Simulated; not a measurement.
# Charge state +2 of H_O in GaBO3 (R-3c), part 2 of 2

Aim: the structure, spin and electronic states of H_O in GaBO3 (R-3c) with charge +2. The model is a cell of 80 host atoms with 1 O taken out and 1 H put in.

Plane-wave PAW DFT, PBEsol and LDA; relaxation and single points of a defect supercell at fixed charge in a uniform background.

So far: The starting structure; Relaxation, PBEsol.

## Step 2: Relaxation, PBEsol (continued)

Level of this step: plane-wave PAW DFT, PBEsol; relaxation of all atoms of a defect supercell at fixed charge in a uniform background.

Step by step:

```tsv
step	energy less that of the first step (eV)	largest force component (eV/Å)
1	0.0000	3.2858
2	-1.9292	1.7319
3	-2.6350	0.3339
4	-2.6909	0.0935
5	-2.6947	0.0227
6	-2.6951	0.0078
```

The atoms that moved most (Å, from the sites as typed, ahead of the random displacement, the mean shift of all atoms taken out):

```tsv
atom	dx	dy	dz	length
Ga72	-0.076	-0.127	0.137	0.201
Ga41	0.147	0.003	-0.136	0.201
H46	-0.092	0.160	0.000	0.185
O38	-0.034	-0.062	0.067	0.098
O48	0.070	-0.001	-0.067	0.097
O28	0.040	0.019	0.081	0.092
O68	-0.036	-0.025	-0.081	0.092
O47	-0.036	0.060	-0.020	0.073
```

The largest force component ends at 0.0078 eV/Å, within the tolerance of 0.02 eV/Å. The energy fell by 2.70 eV, counted from the randomly displaced start.

Neighbours of H46 at the end:

```tsv
atom	distance (Å)
B63	1.268
O25	2.247
O77	2.247
Ga41	2.282
Ga72	2.283
O28	2.631
O68	2.631
O45	2.785
O27	2.786
O49	2.802
O70	2.803
```

## Step 3: Single point

The relaxed structure is kept and the sampling changed to a 2×2×2 shifted mesh. This run also reports how far each state near the gap is spread, and the spin density at the nuclei.

The sampling is now a 2×2×2 shifted mesh.

File qp2_M1.point/input.yaml:

```yaml
crystal:
  checkpoint: "../qp2_M1.relax_smeared.run"
  host: checkpoint
total_charge: 2
basis:
  ecutwfc: 420
  xc_grid: 2
hamiltonian:
  xc: pbesol
kpoints:
  mp_grid: { grid: [2, 2, 2], shift: [0.5, 0.5, 0.5] }
magnetization:
  spin_polarized: true
  initial_magnetization: 1
  spin_locking: { lock_magnetization: hard }
scf:
  occupations: { method: fermi_dirac, width: 0.01 }
  max_iter: 80
output:
  forces: true
  eigenvalues: true
  charged_corrections:
    epsilon: [3.9, 3.9, 3.48]
    static_epsilon: [10.39, 10.39, 11.08]
    defect_position: [0.625, 0.474462, 0.275538]
  eigenstates: { localisation: true }
  populations: true
  efg: {}
checkpoint:
  read: "../qp2_M1.relax_smeared.run"
  write: "../qp2_M1.point.run"
  compress: false
  write_wavefunctions: false
  write_every: 100000
```

Command:

```console
$ dft run input.yaml --threads 4 --pin off --max-ram 7536MiB --backend cpu --events-out ev --progress --plain --runs-dir out
```

Numbers of over 12 decimals in the logs are rounded to 6 here.

Log:

```text
[...]
crystal.checkpoint: the structure is that of <dir>, a `relax` run, at its step 6: its result, under pbesol at a charge of 2 e; 80 atoms read, 0 with a starting moment; crystal.structure_sha256 for this input is
[...]
Crystal: 80 atoms, lattice volume = 688.139 Å³
Basis set: ecut = 420 eV, 13447 PW (Γ), exchange–correlation on 150×150×150 points (8 copies of the dense FFT grid, shifted against one another)
Bands: 349, of which v1, the nominal top of the filled ones, is band 269 counted from 1 (268 counted from 0)
Symmetry: 1 space group operations
[...]
k-points: 4 of 8 (time reversal used)
[...]
Stability of the state it starts from, as read at its close in the collinear treatment: not read negative (Ritz values of 1 − χ₀K, real part plus size of imaginary part, from 0.90 to 0.97, by its mixing steps under no symmetry); [...]
Starting moments: Σ|m| = 1 μB on 80 of 80 sites; this step starts from the density that it was given
[...]
iter 1 solved again at ethr=3.99e-6 eV; its pass at ethr=3.10e-3 eV (dr2=2.14e-2 eV) is discarded
SCF iter   1: F=—  HF=-88777.831678 eV  |F-HF|=—  |Δ(HF+E_count)|=         —  Δρ=1.61e-3 (↑6.43e-4 ↓1.61e-3)  dr2=2.22e-2  dr2_m=3.15e-3  M=1.000 μB ∫|m|=1.102 μB  β_m=0.30  ethr=3.99e-6  ⟨swp⟩=5.9  Hψ=17461  notcnv=0
[...]
spin=Collinear: Kerker preconditioning applied to the charge; magnetization (m = ρ↑ − ρ↓) channel mixes plain (no charge-response kernel on spin).
SCF iter   2: F=—  HF=-88777.829070 eV  |F-HF|=—  |Δ(HF+E_count)|=   2.61e-3  Δρ=8.56e-4 (↑4.28e-4 ↓8.56e-4)  dr2=6.02e-3  dr2_m=1.00e-3  M=1.000 μB ∫|m|=1.100 μB  β_m=0.43  ethr=3.99e-6  ⟨swp⟩=2.0  Hψ=3320  notcnv=0
[...]
SCF iter  16: F=-88777.828985 eV  HF=-88777.828985 eV  |F-HF|=3.46e-9  |Δ(HF+E_count)|=  6.69e-10  Δρ=4.54e-7 (↑2.33e-7 ↓4.54e-7)  dr2=4.41e-9  dr2_m=2.21e-10  M=1.000 μB ∫|m|=1.096 μB  ethr=2.49e-12  ⟨swp⟩=2.0  Hψ=4974  notcnv=0
SCF 1 converged in 16 iterations: F = -88777.828985 eV  dr2 = 4.41e-9
[...]
SCF converged after 16 iterations
[...]
Magnetization: 1.0000 μB (269.0000 up, 268.0000 down)
Absolute magnetization: 1.0953 μB (∫|ρ↑−ρ↓|, with the PAW one-centre terms)
[...]
Per-site moments (μB) at R_I (Å): [(-8.620916198196295e-5, 0.817017), (-3.8060983145077364e-5, 0.807543), (-0.000484416, 0.569698), [... 77 left out ...]
Free energy (F): -88777.828985 eV
[...]
Internal energy: -88777.816139 eV  (E = F + TS)
E sigma→0 (E₀):  -88777.822562 eV
Entropy (-TS):   -0.012847 eV (-0.161 meV/atom)
Fermi energy:    7.426144 (↑ 9.568683, ↓ 7.426144) eV
[...]
--- Forces (eV/Å), atoms counted from 1 ---
  atom   1  Ga    -0.01389505    -0.02141601    -0.01123964
  atom   2  Ga     0.01353059     0.01217739    -0.00359647
  [... 12 atoms left out ...]
  atom  15  O     -0.00723683     0.01126343     0.00256521
  [... 9 atoms left out ...]
  atom  25  O     -0.01477863     0.02492085    -0.02570147
  [... 2 atoms left out ...]
  atom  28  O      0.03949725    -0.02895257    -0.01887687
  [... 12 atoms left out ...]
  atom  41  Ga     0.02615571     0.00620174    -0.01791087
  [... 4 atoms left out ...]
  atom  46  H     -0.03074408     0.05423790     0.00083047
  atom  47  O     -0.00624406     0.01148619    -0.00260777
  [... 15 atoms left out ...]
  atom  63  B      0.05665692    -0.10075016    -0.00209863
  [... 4 atoms left out ...]
  atom  68  O      0.00583592    -0.04729937     0.01616754
  [... 3 atoms left out ...]
  atom  72  Ga    -0.01802193    -0.02173693     0.01593086
  [... 4 atoms left out ...]
  atom  77  O     -0.01071792     0.02313370     0.02489249
  [... 3 atoms left out ...]
  max |Σ_I F_I| component: 3.32e-6 eV/Å
--- PAW observables at the nuclei: V_zz in 10²¹ V/m², potentials from the cell's mean, atoms counted from 1 ---
  [... 28 lines on atoms farther from the defect left out ...]
  atom  15  O  V_zz =    -8.765243   η = 0.2436   by run symmetry: allowed
            electrostatic potential = -623.476695 V   contact ρ = 2141.735236 e/Å³   contact ρ_s (e/Å³): all electrons -0.001619, valence +0.016523
  [... 18 lines on atoms farther from the defect left out ...]
  atom  25  O  V_zz =    -8.072887   η = 0.1070   by run symmetry: allowed
[...]
atom  28  O  V_zz =    -8.303811   η = 0.1247   by run symmetry: allowed
[...]
atom  41  Ga V_zz =    +5.034694   η = 0.3289   by run symmetry: allowed
[...]
atom  46  H  V_zz =    +1.496024   η = 0.1935   by run symmetry: allowed
[...]
atom  47  O  V_zz =    -8.766897   η = 0.2435   by run symmetry: allowed
[...]
atom  63  B  V_zz =    +3.016018   η = 0.1846   by run symmetry: allowed
[...]
atom  68  O  V_zz =    -8.302800   η = 0.1259   by run symmetry: allowed
[...]
atom  72  Ga V_zz =    +5.034910   η = 0.3299   by run symmetry: allowed
[...]
atom  77  O  V_zz =    -8.074037   η = 0.1072   by run symmetry: allowed
[...]
F Makov-Payne    = n/a  (the rows are of the electrons' constant alone; dft place-levels tells what screens the charge)
[...]
--- Band table (eV; the first three rows and the last of 8) ---
[...]
[... further k-points left out ...]
--- Löwdin populations: 80 sites ---
  site symbol       q [e]    m [muB]
     0     Ga     11.9475    -0.0022
     1     Ga     11.9478    -0.0026
  [... 12 atoms left out ...]
    14      O      6.4677     0.0119
  [... 9 atoms left out ...]
    24      O      6.4476     0.0103
  [... 2 atoms left out ...]
    27      O      6.4735     0.0096
  [... 12 atoms left out ...]
    40     Ga     11.9476    -0.0015
  [... 4 atoms left out ...]
    45      H      1.0226     0.0022
    46      O      6.4677     0.0118
  [... 15 atoms left out ...]
    62      B      2.5593    -0.0013
  [... 4 atoms left out ...]
    67      O      6.4735     0.0097
  [... 3 atoms left out ...]
    71     Ga     11.9475    -0.0015
  [... 4 atoms left out ...]
    76      O      6.4476     0.0104
  [... 3 atoms left out ...]
  spilling = 0.004381 (of n_electrons = 537.000000)
```

Elapsed: 3.3 min, on 4 threads of Arm Neoverse V2, shared host; peak memory 4.9 GiB.

In the SCF lines HF is the Harris–Foulkes energy and dr2 the Hartree energy of the density residual, in eV; the loop may stop once dr2 is under the threshold and the program's other checks hold. Hψ counts applications of the Hamiltonian.

Under PBEsol at a 2×2×2 shifted mesh the largest force component on this structure is 0.10 eV/Å, so it isn't at rest in these settings.

From eigenstates.tsv, first k-point; energies on the run's zero. The participation number counts the atoms that a state is spread over, of 80; bands count from 0.

```tsv
spin	band	energy (eV)	occupation	participation	largest share on	share
down	261	7.259	1.00	35.2	O60	0.06
down	262	7.346	1.00	32.9	O35	0.07
down	263	7.356	1.00	31.4	O5	0.06
down	264	7.373	0.99	37.2	O55	0.06
down	265	7.401	0.92	33.4	O18	0.06
down	266	7.411	0.81	34.1	O66	0.05
down	267	7.441	0.19	32.2	O76	0.06
down	268	7.462	0.03	32.7	O10	0.05
down	269	11.751	0.00	62.5	Ga41	0.04
down	270	12.175	0.00	35.9	Ga41	0.09
down	271	12.428	0.00	27.9	B63	0.09
up	263	7.303	1.00	31.0	O5	0.06
up	264	7.319	1.00	32.7	O6	0.09
up	265	7.337	1.00	33.8	O58	0.06
up	266	7.345	1.00	37.1	O66	0.05
up	267	7.376	1.00	32.7	O76	0.07
up	268	7.394	1.00	35.9	O10	0.05
up	269	11.740	0.00	62.5	Ga41	0.04
up	270	12.168	0.00	35.5	Ga41	0.09
up	271	12.421	0.00	28.1	B63	0.09
up	272	12.881	0.00	28.3	H46	0.09
up	273	13.258	0.00	44.5	B63	0.07
```

Valence electrons by atom (Löwdin), nearest atoms first, with the excess over far atoms of the same element, which can also hold differences between inequivalent host sites (the log counts sites from 0):

```tsv
atom	distance from the centre (Å)	electrons	excess
H46	0.18	1.023	-
B63	1.45	2.559	0.160
Ga72	2.19	11.948	0.000
Ga41	2.19	11.948	0.000
O77	2.40	6.448	-0.018
O25	2.41	6.448	-0.018
O68	2.65	6.474	0.007
O28	2.66	6.474	0.007
```

The atoms' spheres hold 0.67 of the 1 μB, none over 0.03 μB.

Isotropic hyperfine couplings from the contact spin densities (Fermi contact term with core polarisation, no dipolar part), the largest:

```tsv
atom	isotope	distance from the centre (Å)	contact spin density (e/Å³)	A (MHz)
Ga61	69Ga	3.78	-0.112	-17.9
Ga62	69Ga	3.79	-0.112	-17.8
Ga12	69Ga	4.31	-0.101	-16.2
Ga11	69Ga	4.32	-0.101	-16.1
Ga31	69Ga	5.44	-0.0903	-14.4
Ga2	69Ga	5.44	-0.0897	-14.3
Ga52	69Ga	4.80	-0.0831	-13.3
Ga51	69Ga	4.79	-0.0830	-13.2
Ga22	69Ga	3.21	-0.0784	-12.5
Ga21	69Ga	3.22	-0.0780	-12.4
```

## Step 4: Single point on the relaxed structure, LDA

LDA on the same structure is run to see how far the result rests on the functional, though not on the errors that semilocal functionals share; the sampling changes too, to one point at (¼, ¼, ¼), so differences hold both changes.

The sampling is now one point at (¼, ¼, ¼).

File qp2_M1.lda/input.yaml:

```yaml
crystal:
  checkpoint: "../qp2_M1.relax_smeared.run"
  host: checkpoint
total_charge: 2
basis:
  ecutwfc: 420
  xc_grid: 2
hamiltonian:
  xc: lda
kpoints:
  mp_grid: { grid: [1, 1, 1], shift: [0.25, 0.25, 0.25] }
magnetization:
  spin_polarized: true
  initial_magnetization: 1
  spin_locking: { lock_magnetization: hard }
scf:
  occupations: { method: fermi_dirac, width: 0.01 }
  max_iter: 80
output:
  forces: true
  eigenvalues: true
  charged_corrections:
    epsilon: [3.9, 3.9, 3.48]
    static_epsilon: [10.39, 10.39, 11.08]
    defect_position: [0.625, 0.474462, 0.275538]
checkpoint:
  write: "../qp2_M1.lda.run"
  compress: false
  write_wavefunctions: false
  write_every: 100000
```

Log:

```text
[...]
Crystal: 80 atoms, lattice volume = 688.139 Å³
Basis set: ecut = 420 eV, 13447 PW (Γ), exchange–correlation on 150×150×150 points (8 copies of the dense FFT grid, shifted against one another)
Bands: 349, of which v1, the nominal top of the filled ones, is band 269 counted from 1 (268 counted from 0)
Symmetry: 1 space group operations
[...]
k-points: 1
[...]
Starting moments: Σ|m| = 1 μB on 80 of 80 sites
[...]
SCF iter   1: F=—  HF=-87922.660266 eV  |F-HF|=—  |Δ(HF+E_count)|=         —  Δρ=6.78e-2 (↑6.73e-2 ↓6.78e-2)  dr2=6.89e1  dr2_m=4.14e-2  M=1.000 μB ∫|m|=1.016 μB  β_m=0.30  ethr=3.10e-3  ⟨swp⟩=6.0  Hψ=2712  notcnv=0  defer=10
[...]
--- Forces (eV/Å), atoms counted from 1 ---
  atom   1  Ga    -0.00836338    -0.00057165     0.00550298
  atom   2  Ga     0.00263032    -0.00835688    -0.00398473
  [... 12 atoms left out ...]
  atom  15  O      0.16894267    -0.00803540     0.02266515
  [... 9 atoms left out ...]
  atom  25  O      0.18514296     0.02446133    -0.00624103
  [... 2 atoms left out ...]
  atom  28  O      0.06513231    -0.15548318    -0.02325372
  [... 12 atoms left out ...]
  atom  41  Ga     0.11599930    -0.00304763    -0.10812292
  [... 4 atoms left out ...]
  atom  46  H      0.00093676    -0.00065420     0.00085015
  atom  47  O     -0.07775981    -0.15047289    -0.02258902
  [... 15 atoms left out ...]
  atom  63  B     -0.14814294     0.25504172    -0.00181602
  [... 4 atoms left out ...]
  atom  68  O      0.10260687    -0.13274589     0.02062198
  [... 3 atoms left out ...]
  atom  72  Ga    -0.05497393    -0.10337627     0.10606154
  [... 4 atoms left out ...]
  atom  77  O     -0.11027007    -0.15056828     0.00482370
  [... 3 atoms left out ...]
  max |Σ_I F_I| component: 1.78e-5 eV/Å
[...]
--- Band table (eV) ---
[...]
[key lines of the parts left out:]
SCF converged after 19 iterations
Magnetization: 1.0000 μB (269.0000 up, 268.0000 down)
Free energy (F): -87892.454172 eV
Fermi energy:    7.215148 (↑ 9.316599, ↓ 7.215050) eV
```

It took 48 s on 4 threads; peak memory 2.6 GiB; 3.1 min of CPU time.

Under LDA at one point at (¼, ¼, ¼) the largest force component on this structure is 0.26 eV/Å, so it isn't at rest in these settings. Filled and empty levels lie 0.01 eV apart, against 0.01 eV under PBEsol at the same k-points.

The atoms' spheres hold 0.67 of the 1 μB, none over 0.03 μB.

From the caveats of place-levels on the PBEsol run of this state at a 2×2×2 shifted mesh, each cut to its opening words:

- charge +2 (1 μB): it parts from the run at its places by a charge that spreads by about 2.8 Å along one vector (1.3 Å or more is wide), by its potential at epsilon [3.9, 3.9, [...]
- charge +2 (1 μB): a band-filling correction moves a carrier to the host's band edge, which changes its energy by -0.411 eV
- charge +2 (1 μB): its displacements don't fall off away from the defect: farther atoms stand 0.031 Å off the host's places

## Step 5: What came out

| Property | Result |
| --- | --- |
| charge | +2 |
| total moment | 1.00 μB, locked in the input |
| energy gained in the first finished relaxation of this state as set up | 2.70 eV, from the randomly displaced start |
| largest displacement from the ideal sites (PBEsol) | 0.20 Å |
| neighbours of H46 (PBEsol) | B 1.27, O 2.25, O 2.25, Ga 2.28, Ga 2.28, O 2.63, O 2.63 Å |
| move of H46 off its site | 0.18 Å |
| states at the filling edge | filled in part |

**Reading.** At charge +2 the cell relaxes by 2.70 eV from its start (a figure that depends in part on that start) in its first finished relaxation; after the last one (PBEsol) atoms stand up to 0.20 Å from the ideal sites. place-levels (PBEsol) holds charge +2 at 1 μB, and puts (+2/+1) at 0.00 eV (with band filling) above the valence top, with a gap of 4.17 eV. The energy fell by 2.695 eV from the randomly displaced start; against the sites as typed, Ga72 ends farthest off, by 0.20 Å, once the mean shift is taken out. Under PBEsol at a 2×2×2 shifted mesh the largest force component on this structure is 0.10 eV/Å, so it isn't at rest in these settings. Against a neutral run at the same places, place-levels reads the difference in charge as wide (2.85 Å where it is widest against the cell, wide from 1.32 Å); the carrier so read can be that of either run. Under PBEsol at a 2×2×2 shifted mesh, some levels at the filling edge are filled in part, under a smearing of 0.01 eV. Under PBEsol at a 2×2×2 shifted mesh, the place-levels run that reads this state adds a band-filling term of -0.41 eV, which it does where it finds carriers beyond a band edge of the host. Under PBEsol the spin or a carrier reads as spread out; as far as it is, those hyperfine couplings shrink as the cell grows and aren't those of a centre alone. Under LDA at one point at (¼, ¼, ¼), the place-levels run that reads this state adds a band-filling term of -0.37 eV, which it does where it finds carriers beyond a band edge of the host. Limits: PBEsol makes the gap too small and tends to spread out bound carriers; force components of up to 0.10 eV/Å remain in a run at the final settings.

[Logs are printed without paths, hosts, clocks, repeated set-up lines and the standing remarks that a program may print on its own settings, such as how far it seeks lower states.]

[Hosts, paths, dates, database ids (printed as entryN), source tags and the programs' standing remarks are cut or masked in the printed files.]

[A defect's name tells the site on which it was built; relaxed atoms can leave that site.]

[For some hosts the program warned that the k-mesh of the response run may be too coarse for force constants and the static dielectric constant; such warnings are not shown here.]
